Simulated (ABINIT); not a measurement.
An input for ABINIT 10.8.3.22 (patched build) (K2S (Fm-3m)):

```
acell 3*1.0 Angstrom
rprim 
  -0.000000000000 3.695500000000 3.695500000000
  3.695500000000 -0.000000000000 3.695500000000
  3.695500000000 3.695500000000 -0.000000000000
ntypat 2
znucl 19 16
natom 3
typat 1 1 2
xred 
  0.250000000000 0.250000000000 0.250000000000
  0.750000000000 0.750000000000 0.750000000000
  0.000000000000 0.000000000000 0.000000000000
pp_dirpath "pseudos"
pseudos "K.upf, S.upf"
ecut 32
ngkpt 2 2 2
nshiftk 1
shiftk 0 0 0
kptopt 1
chksymbreak 0
iscf -2
irdden 1
istwfk *1
nband 96
nbdbuf 8
tolwfr 1e-09
nstep 60
prtvol 0
indata_prefix "in"
outdata_prefix "out"
tmpdata_prefix "tmp"
```

```sh
abinit run.abi > log
```

Question: Estimate wall time and host memory on 1 MPI rank of Arm Neoverse V2, shared host.

It took 43 s; on shared hardware allow 21 s to 85 s. Peak host memory was 0.1 GiB.

[Paths, hosts, dates, memory and timing lines, banners, echoed tables and standing remarks are left out of the program output.]

[Logs are printed without paths, hosts, clocks, repeated set-up lines and the standing remarks that a program may print on its own settings, such as how far it seeks lower states.]

[Runs of the session that timed out or met a known fault of the program may be left out.]

[Hosts, paths, dates, database ids (printed as entryN), source tags and the programs' standing remarks are cut or masked in the printed files.]

[G0W0 gaps are taken among the corrected bands and points alone; a level outside them can change the order at an edge.]

[Where the unnamed code stands beside ABINIT at settings called matched, ABINIT's density can come from a denser mesh and the files from another edition; pairs whose starting gaps differed by over 0.03 eV were left out, so agreement reads better than it is.]
